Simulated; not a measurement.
# AlAs (F-43m): optical mode 2 T2, moving along [001] against strain, fitted and tested on a withheld row

System: AlAs (F-43m), 1 Al and 1 As in the cell. From the study “AlAs (F-43m): modes against uniaxial strain along [110]”.

Method: DFT LDA, scalar-relativistic, plane waves, PAW; PAW set soft_1. Settings shared by all rows: cutoff 420 eV. With the field response the log warns that the k mesh is coarse for the force constants too, so the frequencies are to be taken as unconverged. These are harmonic frequencies at zero temperature: anharmonic shifts, linewidths and thermal expansion are left out. The PAW files were made for PBE; the program adapts parts of them to the functional of the run, but their partial waves stay those of PBE, an approximation that was not tested in this session. Only the zone centre was solved, so an instability at another wavevector cannot show here.

Without the LO-TO term; optical modes are counted from below at rest and tracked from member to member by their patterns, and modes that stay within 0.3 cm⁻¹ of each other stand once; labels, where given, are those at rest; the edges not held and the atoms are relaxed in each cell.

Results; the value marked ? is withheld:

| strain (%) | optical mode 2 T2, moving along [001] (cm⁻¹) |
| --- | --- |
| -4 | 369.86 |
| -3 | 366.92 |
| -2 | 364.02 |
| -1 | 361.15 |
| 0 | 358.35 |
| 1 | 355.58 |
| 2 | 352.87 |
| 3 | ? |
| 4 | 347.61 |

Fit the rows given and predict the optical mode 2 T2, moving along [001] at strain = 3 %.

**Law.** A mode that keeps its pattern shifts smoothly with strain, linearly at first; a cubic holds the slope and its change. In symbols, ω = c0 + c1 x + c2 x² + c3 x³, x in %, with optical mode 2 T2, moving along [001] in cm⁻¹.

**Fit.** Least squares on 8 rows gives c0 = 358.345, c1 = -2.7887, c2 = 0.024403 and c3 = 4.5587e-4.

| strain (%) | computed | fit | computed − fit |
| --- | --- | --- | --- |
| -4 | 369.86 | 369.861 | -0.001 |
| -3 | 366.92 | 366.918 | 0.002 |
| -2 | 364.02 | 364.016 | 0.004 |
| -1 | 361.15 | 361.158 | -0.008 |
| 0 | 358.35 | 358.345 | 0.005 |
| 1 | 355.58 | 355.581 | -0.001 |
| 2 | 352.87 | 352.869 | 0.001 |
| 4 | 347.61 | 347.610 | 0.000 |

At zero strain the mode shifts by -2.79 cm⁻¹, or -0.778 %, for each percent of strain.

**Prediction.** At strain = 3 % the law predicts 350.211 cm⁻¹. The computed value is 350.21 cm⁻¹, within one unit of its last digit of the prediction. The row lies between fitted rows, so this is an interpolation. The miss is of the size of the rounding of the printed values.

Measured cost of this study's runs, whether or not they are used above (LDA, AlAs, 2 atoms, cutoff 420 eV), all on 4 threads of Arm Neoverse V2, shared host:

| run | k-mesh | runs | wall time |
| --- | --- | --- | --- |
| cell relaxation | 8×8×8 | 1 | 2 s |
| cell relaxation | 12×12×12 | 9 | 2.5 to 16 s each |
| DFPT phonons | 12×12×12 | 9 | 27 to 29 s each |

[Hosts, paths, dates, database ids (printed as entryN), source tags and the programs' standing remarks are cut or masked in the printed files.]
